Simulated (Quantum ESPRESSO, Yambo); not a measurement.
# Excitons of CuI (Marshite): kernels and approximations, part 3 of 4

Aim: the absorption spectrum of CuI (Marshite) with electron-hole interaction, and what each part of the kernel does.

Quantum ESPRESSO 7.5 and Yambo 5.3.0; PBE and many-body steps on it, plane waves. Known limits of the many-body steps: not at the basis limit; d shell near the gap, gap tends to lie low; no spin-orbit coupling; bindings not settled in the k mesh.

So far. Step 8 (Triplet (no exchange term)): The lowest triplet lies at 1.340 eV; without spin-orbit coupling triplets are dark, so no spectrum is read. Step 9 (Empty states on the mesh, 6×6×6 mesh, 35 bands): On this mesh the gap is 1.096 eV.

The database entry behind the starting cell differs from later determinations by our own check (about 0.15 % long (mineral sample)), so it need not match the best structure at ambient conditions.

In doubt: a PseudoDojo file used here is known to give poor structures and forces, which bears on pressures, cells, forces and phonons.

### 11. k mesh (6×6×6)

This step: Bethe-Salpeter equation on PBE with a scissors shift, plane waves, norm-conserving pseudopotentials.

bse6.in reads:

```
optics
bss
bse
em1s
dipoles
rim_cut
RandQpts= 1000000
RandGvec= 1 RL
Chimod= "HARTREE"
BSKmod= "SEX"
BSEmod= "resonant"
BSSmod= "d"
BSENGexx= 20 Ry
BSENGBlk= 4 Ry
% BSEQptR
 1 | 1 |
%
% BSEBands
 20 | 23 |
%
% BEnRange
 0 | 4 | eV
%
% BDmRange
 0.1 | 0.1 | eV
%
BEnSteps= 81
% BLongDir
 1 | 0 | 0 |
%
% BndsRnXs
 14 | 35 |
%
NGsBlkXs= 4 Ry
% LongDrXs
 1 | 1 | 1 |
%
% KfnQP_E
 0.509 | 1.0 | 1.0 |
%
WRbsWF
FFTGvecs= 38 Ry
```

The run is started by

```sh
OMP_NUM_THREADS=1 mpirun -n 4 yambo -F bse6.in -J bse6 -C bse6 > bse6.log
```

The program printed:

```text
 Yambo, version 5.3.0

 [02] CORE Variables Setup
 =========================

  [... cell, symmetries and grids as in the set-up ...]

  [02.05] Energies & Occupations
  ==============================

  [X] === General ===
  [X] Electronic Temperature                        :  0.000000  0.000000 [eV K]
  [X] Bosonic    Temperature                        :  0.000000  0.000000 [eV K]
  [X] Finite Temperature mode                       : no
  [X] El. density                                   :  0.78968E+24 [cm-3]
  [X] Fermi Level                                   :  9.159117 [eV]

  [X] === Gaps and Widths ===
  [X] Conduction Band Min                           :  1.096437 [eV]
  [X] Valence Band Max                              :  0.000000 [eV]
  [X] Filled Bands                                  :  22
  [X] Empty Bands                                   :   23   35
  [X] Direct Gap                                    :  1.096437 [eV]
  [X] Direct Gap localized at k                     :  1
  [X] Indirect Gap                                  :  1.096437 [eV]
  [X] Indirect Gap between kpts                     :  1  1
  [X] Last valence band width                       :  1.487457 [eV]
  [X] 1st conduction band width                     :  2.840273 [eV]

 [03] Transferred momenta grid and indexing
 ==========================================

 [BZ sampling] Q-grid is User defined and/or read from the database

 IBZ Q-points                                      :  16
 BZ  Q-points                                      :  216

 K/Q-points units:
 rlu = crystal or reduced units; cc = cartesian coordinates; iku = interal k-units

 Q [ 1]         [rlu]:  0.000000  0.000000  0.000000
 Q [ 2]         [rlu]:  0.54360E-17  0.54360E-17  0.16667
[...]
Global Gauge                                     : length
  X matrix size                                    :   65
  X band range                                     :   14   35
  X e/h energy range                               : -1.000000 -1.000000 [eV]
  X Time ordering                                  : T
  X Hxc Kernel                                     : HARTREE
  X Drude frequency                                :  0.000000  0.000000
  X poles                                          :  100.0000 [o/o]
  RL vectors in the sum                            :  1471
  [r,Vnl] included                                 : yes
  Field direction                                  :  0.577350E-5  0.577350E-5  0.577350E-5
  BZ energy Double Grid                            : no
  BZ energy DbGd points                            : 0
  BZ Q point size factor                           : -1.000000
  X Optical Averaged directions                    : none

 [08] Bethe Salpeter Equation driver
 ===================================

  [08.01] Bethe Salpeter Equation @q1
  ===================================

   [08.01.01] Transition pre-analysis @q1
   ======================================

   [08.01.02] Transition Groups build-up @q1
   =========================================

   [BSK] Transition groups (total):   32
   [BSK] Size (resonant):   648
   [BSK]         (total):   648
   [BSK] N. of matrices :  1

   [08.01.03] Loading Dipoles @q1
   ==============================

   [08.01.04] Independent Particles properties @q1
   ===============================================

   ==========================================================

   [BSE] Exchange components :   561
   [BSE] Correlation components :   65  283

    [08.01.05.01] Screened interaction header I/O
    =============================================

    [08.01.05.02] Main kernel loop
    ==============================

    [08.01.05.03] Wave-Function Phases
    ==================================

    [BSE] WF phases found       :  30.95703 [o/o]

   [08.01.06] BSE solver(s) @q1
   ============================

   [08.01.07] Diago Solver @q1
   ===========================

 [11] Game Over & Game summary
```

Numbers from this step:

```
transitions in the window                                      : 648
direct gap of the transition levels                            : 1.605 eV
lowest state                                                   : 1.375 eV
first strong exciton (over a fiftieth of the strongest listed) : 1.375 eV
binding of the lowest state below the direct gap               : 0.2306 eV
Coulomb term of one mesh cell                                  : 0.2596 eV
```

The binding is 0.89 times the screened Coulomb term of one mesh cell (0.26 eV), so it is not shown settled.

The lowest state lies at 1.375 eV, 0.231 eV under the direct gap.

### 12. Triplet (no exchange term)

bse7.in, as its differences from bse6.in of step 11:

```diff
@@ -12,3 +12,3 @@
 BSSmod= "d"
-BSENGexx= 20 Ry
+BSENGexx= 1 RL
 BSENGBlk= 4 Ry
```

The run is started by

```sh
OMP_NUM_THREADS=1 mpirun -n 4 yambo -F bse7.in -J bse7,bse6_W -C bse7 > bse7.log
```

The program printed:

```text
 Yambo, version 5.3.0

 [02] CORE Variables Setup
 =========================

  [... cell, symmetries and grids as in the set-up ...]

  [02.05] Energies & Occupations
  ==============================

  [X] === General ===
  [X] Electronic Temperature                        :  0.000000  0.000000 [eV K]
  [X] Bosonic    Temperature                        :  0.000000  0.000000 [eV K]
  [X] Finite Temperature mode                       : no
  [X] El. density                                   :  0.78968E+24 [cm-3]
[...]
[06] Dipoles
 ============

  [06.01] Setup: observables and procedures
  =========================================

  [WARNING] [r,Vnl^pseudo] included in position and velocity dipoles.

  [WARNING] In case H contains other non local terms, these are neglected

 [07] Static Dielectric Matrix
 =============================

    [08.01.05.02] Main kernel loop
    ==============================

    [08.01.05.03] Wave-Function Phases
    ==================================

    [BSE] WF phases found       :  30.95703 [o/o]

   [08.01.06] BSE solver(s) @q1
   ============================

   [08.01.07] Diago Solver @q1
   ===========================

 [11] Game Over & Game summary
```

The lowest triplet lies at 1.370 eV; without spin-orbit coupling triplets are dark, so no spectrum is read.

### 13. Empty states on the mesh, 8×8×8 mesh, 35 bands

This step: Quantum ESPRESSO 7.5; DFT, PBE, plane waves, norm-conserving pseudopotentials.

pw.in reads:

```
&control
  calculation = 'nscf'
  prefix = 'x'
  outdir = 'o'
  pseudo_dir = 'pseudo'
/
&system
  ibrav = 0
  nat = 2
  ntyp = 2
  ecutwfc = 84.0
  nbnd = 35
  force_symmorphic = .true.
/
&electrons
  conv_thr = 1e-9
  electron_maxstep = 80
  diago_full_acc = .true.
  diago_thr_init = 5e-6
/
ATOMIC_SPECIES
  Cu 63.546 Cu.upf
  I 126.9 I.upf
CELL_PARAMETERS angstrom
  0.0000000000 3.0315000000 3.0315000000
  3.0315000000 -0.0000000000 3.0315000000
  3.0315000000 3.0315000000 0.0000000000
ATOMIC_POSITIONS crystal
  Cu 0.2500000000 0.2500000000 0.2500000000
  I 0.0000000000 0.0000000000 0.0000000000
K_POINTS automatic
  8 8 8 0 0 0
```

The run is started by

```sh
OMP_NUM_THREADS=1 mpirun -n 4 pw.x -nk 4 -in pw.in > pw.out
```

The program printed:

```text
[banner, memory and clock lines left out]
Program PWSCF v.7.5 starts

     Atomic positions and unit cell read from directory:
     o/x.save/

     Message from routine setup:
     using ibrav=0 with symmetry is DISCOURAGED, use correct ibrav instead

     G-vector sticks info

     bravais-lattice index     =            0
     lattice parameter (alat)  =       8.1016  a.u.
     unit-cell volume          =     376.0099 (a.u.)^3
     number of atoms/cell      =            2
     number of atomic types    =            2
     number of electrons       =        44.00
[...]
-167.0560-113.9828-113.9828-113.9828-102.3482 -59.7749 -59.7749 -59.7748
[...]
24.0866  28.0970  28.0971

          k = 0.1768 0.1768-0.1768 (  4873 PWs)   bands (ev):

  -167.0560-113.9828-113.9828-113.9828-102.3482 -59.7748 -59.7748 -59.7748
[...]
5.5151   7.3098   7.3098   7.8950   8.7895   8.7895  11.3942  14.5836
    14.5836  14.6158  17.9475  17.9475  18.0367  20.8954  23.2320  23.2320
    25.7431  25.7431  26.2193

          k = 0.2652 0.2652-0.2652 (  4898 PWs)   bands (ev):

     [... further k-points ...]

     highest occupied, lowest unoccupied level (ev):     9.1591   10.2556

     XML data file, pseudopotentials, collected wavefunctions
```

It took 8.5 s on 4 MPI ranks; peak memory 0.27 GiB.

This step gave:

```
gap                                                           : 1.096 eV
k of the valence top                                          : 0, 0, 0
k of the conduction bottom                                    : 0, 0, 0
least direct gap                                              : 1.096 eV
k points computed                                             : 29
lowest point of the top converged band, above the valence top : 15.15 eV
```

On this mesh the gap is 1.096 eV.

### 14. Conversion and set-up

This step: Yambo 5.3.0; conversion and set-up on PBE, plane waves, norm-conserving pseudopotentials.

The run is started by

```sh
(cd o/x.save; p2y > p2y.log; mv SAVE ../..); yambo > setup.log
```

The program printed:

```text
 Yambo, version 5.3.0

 [02] CORE Variables Setup
 =========================

  [02.01] Unit cells
  ==================

  Cell kind             :  FCC
  Atoms in the cell     :  Cu  I
  number of Cu atoms    :  1
  number of I  atoms    :  1

  List of atomic masses
  Mass of Cu    :  63.54600
  Mass of I     :  126.9000

  List of atomic coordinates    : [cc]
  Cu1       :  2.864352  2.864352  2.864352  order 1
  I1       :  0.000000  0.000000  0.000000  order 2

  Alat factors          :  5.728705  5.728705  5.728705 [a.u.]
  Direct lattice volume :  376.0099 [a.u.]
[...]
Q [ 1]         [rlu]:  0.000000  0.000000  0.000000
 Q [ 2]         [rlu]:  0.21384E-17  0.21384E-17  0.12500
 Q [ 3]         [rlu]:  0.42768E-17  0.42768E-17  0.25000
[...]
Q [ 8]         [rlu]: -0.96010E-17  0.12500      0.37500
 Q [ 9]         [rlu]: -0.37885E-17  0.12500      0.50000
 Q [10]         [rlu]: -0.85536E-17  0.12500     -0.37500
     [... 17 further rows ...]
 Q [28]         [rlu]:  0.125000 -0.500000 -0.375000
 Q [29]         [rlu]:  0.250000 -0.500000 -0.250000

  [03.01] X indexes
  =================

   [03.01.01] Sigma indexes
   ========================

 [06] Game Over & Game summary
```

### 15. k mesh (8×8×8)

This step: Bethe-Salpeter equation on PBE with a scissors shift, plane waves, norm-conserving pseudopotentials.

bse9.in, as its differences from bse7.in of step 12:

```diff
@@ -12,3 +12,3 @@
 BSSmod= "d"
-BSENGexx= 1 RL
+BSENGexx= 20 Ry
 BSENGBlk= 4 Ry
```

The run is started by

```sh
OMP_NUM_THREADS=1 mpirun -n 4 yambo -F bse9.in -J bse9 -C bse9 > bse9.log
```

The program printed:

```text
 Yambo, version 5.3.0

 [02] CORE Variables Setup
 =========================

  [... cell, symmetries and grids as in the set-up ...]

  [02.05] Energies & Occupations
  ==============================

  [X] === General ===
  [X] Electronic Temperature                        :  0.000000  0.000000 [eV K]
  [X] Bosonic    Temperature                        :  0.000000  0.000000 [eV K]
  [X] Finite Temperature mode                       : no
  [X] El. density                                   :  0.78968E+24 [cm-3]
[...]
[08.01.04] Independent Particles properties @q1
   ===============================================

   ==========================================================

   [BSE] Exchange components :   561
   [BSE] Correlation components :    65   385

    [08.01.05.01] Screened interaction header I/O
    =============================================

    [08.01.05.02] Main kernel loop
    ==============================

    [08.01.05.03] Wave-Function Phases
    ==================================

    [BSE] WF phases found       :  39.70905 [o/o]

   [08.01.06] BSE solver(s) @q1
   ============================

   [08.01.07] Diago Solver @q1
   ===========================

 [11] Game Over & Game summary
```

This step gave:

| Property | Result |
| --- | --- |
| transitions in the window | 1536 |
| direct gap of the transition levels | 1.605 eV |
| lowest state | 1.416 eV |
| first strong exciton (over a fiftieth of the strongest listed) | 1.416 eV |
| binding of the lowest state below the direct gap | 0.1890 eV |
| Coulomb term of one mesh cell | 0.2125 eV |

The binding is 0.89 times the screened Coulomb term of one mesh cell (0.21 eV), so it is not shown settled.

The lowest state lies at 1.416 eV, 0.189 eV under the direct gap.

### 16. Triplet (no exchange term)

bse10.in, as its differences from bse9.in of step 15:

```diff
@@ -12,3 +12,3 @@
 BSSmod= "d"
-BSENGexx= 20 Ry
+BSENGexx= 1 RL
 BSENGBlk= 4 Ry
```

The run is started by

```sh
OMP_NUM_THREADS=1 mpirun -n 4 yambo -F bse10.in -J bse10,bse9_W -C bse10 > bse10.log
```

The program printed:

```text
 Yambo, version 5.3.0

 [02] CORE Variables Setup
 =========================

  [... cell, symmetries and grids as in the set-up ...]

  [02.05] Energies & Occupations
  ==============================

  [X] === General ===
  [X] Electronic Temperature                        :  0.000000  0.000000 [eV K]
  [X] Bosonic    Temperature                        :  0.000000  0.000000 [eV K]
  [X] Finite Temperature mode                       : no
  [X] El. density                                   :  0.78968E+24 [cm-3]
[...]
[06] Dipoles
 ============

  [06.01] Setup: observables and procedures
  =========================================

  [WARNING] [r,Vnl^pseudo] included in position and velocity dipoles.

  [WARNING] In case H contains other non local terms, these are neglected

 [07] Static Dielectric Matrix
 =============================

    [08.01.05.02] Main kernel loop
    ==============================

    [08.01.05.03] Wave-Function Phases
    ==================================

    [BSE] WF phases found       :  39.70905 [o/o]

   [08.01.06] BSE solver(s) @q1
   ============================

   [08.01.07] Diago Solver @q1
   ===========================

 [11] Game Over & Game summary
```

The lowest triplet lies at 1.414 eV; without spin-orbit coupling triplets are dark, so no spectrum is read.

### 17. Empty states on the mesh, 10×10×10 mesh, 35 bands

This step: Quantum ESPRESSO 7.5; DFT, PBE, plane waves, norm-conserving pseudopotentials.

Changes to pw.in since step 13:

```diff
@@ -31,2 +31,2 @@
 K_POINTS automatic
-  8 8 8 0 0 0
+  10 10 10 0 0 0
```

The run is started by

```sh
OMP_NUM_THREADS=1 mpirun -n 4 pw.x -nk 4 -in pw.in > pw.out
```

The program printed:

```text
[banner, memory and clock lines left out]
Program PWSCF v.7.5 starts

     Atomic positions and unit cell read from directory:
     o/x.save/

     Message from routine setup:
     using ibrav=0 with symmetry is DISCOURAGED, use correct ibrav instead

     G-vector sticks info

     bravais-lattice index     =            0
     lattice parameter (alat)  =       8.1016  a.u.
     unit-cell volume          =     376.0099 (a.u.)^3
     number of atoms/cell      =            2
     number of atomic types    =            2
     number of electrons       =        44.00
[...]
-167.0560-113.9829-113.9829-113.9828-102.3482 -59.7749 -59.7749 -59.7749
[...]
23.7230  28.4655  28.4656

          k = 0.1414 0.1414-0.1414 (  4882 PWs)   bands (ev):

  -167.0560-113.9828-113.9828-113.9828-102.3482 -59.7749 -59.7749 -59.7748
[...]
5.5115   7.3086   7.3086   8.1210   8.8974   8.8974  11.3120  14.1948
    14.4731  14.4731  17.8999  17.8999  18.2219  20.0604  22.3908  22.3908
    25.3920  26.7300  26.7300

          k = 0.2121 0.2121-0.2121 (  4876 PWs)   bands (ev):

     [... further k-points ...]

     highest occupied, lowest unoccupied level (ev):     9.1591   10.2556

     XML data file, pseudopotentials, collected wavefunctions
```

Run time: 12 s. Hardware: 4 MPI ranks; peak memory 0.28 GiB.

Numbers from this step:

```yaml
gap: 1.096 eV
k_of_the_valence_top: 0, 0, 0
k_of_the_conduction_bottom: 0, 0, 0
least_direct_gap: 1.096 eV
k_points_computed: 47
lowest_point_of_the_top_converged_band_above_the_valence_top: 15.29 eV
```

On this mesh the gap is 1.096 eV.

### 18. Conversion and set-up

This step: Yambo 5.3.0; conversion and set-up on PBE, plane waves, norm-conserving pseudopotentials.

The run is started by

```sh
(cd o/x.save; p2y > p2y.log; mv SAVE ../..); yambo > setup.log
```

The program printed:

```text
 Yambo, version 5.3.0

 [02] CORE Variables Setup
 =========================

  [02.01] Unit cells
  ==================

  Cell kind             :  FCC
  Atoms in the cell     :  Cu  I
  number of Cu atoms    :  1
  number of I  atoms    :  1

  List of atomic masses
  Mass of Cu    :  63.54600
  Mass of I     :  126.9000

  List of atomic coordinates    : [cc]
  Cu1       :  2.864352  2.864352  2.864352  order 1
  I1       :  0.000000  0.000000  0.000000  order 2

  Alat factors          :  5.728705  5.728705  5.728705 [a.u.]
  Direct lattice volume :  376.0099 [a.u.]
[...]
Q [ 1]         [rlu]:  0.000000  0.000000  0.000000
 Q [ 2]         [rlu]:  0.13027E-17  0.13027E-17  0.10000
 Q [ 3]         [rlu]:  0.15602E-18  0.15602E-18  0.20000
[...]
Q [ 8]         [rlu]: -0.53434E-18  0.10000      0.20000
 Q [ 9]         [rlu]:  0.15602E-18  0.10000      0.30000
 Q [10]         [rlu]: -0.30308E-17  0.10000      0.40000
     [... 35 further rows ...]
 Q [46]         [rlu]:  0.200000  0.400000 -0.300000
 Q [47]         [rlu]:  0.200000 -0.500000 -0.300000

  [03.01] X indexes
  =================

   [03.01.01] Sigma indexes
   ========================

 [06] Game Over & Game summary
```

(Part 3 of 4 ends here.)

[Paths, hosts, dates, memory and timing lines, banners, echoed tables and standing remarks are left out of the program output.]

[Logs are printed without paths, hosts, clocks, repeated set-up lines and the standing remarks that a program may print on its own settings, such as how far it seeks lower states.]

[Runs of the session that timed out or met a known fault of the program may be left out.]

[Hosts, paths, dates, database ids (printed as entryN), source tags and the programs' standing remarks are cut or masked in the printed files.]
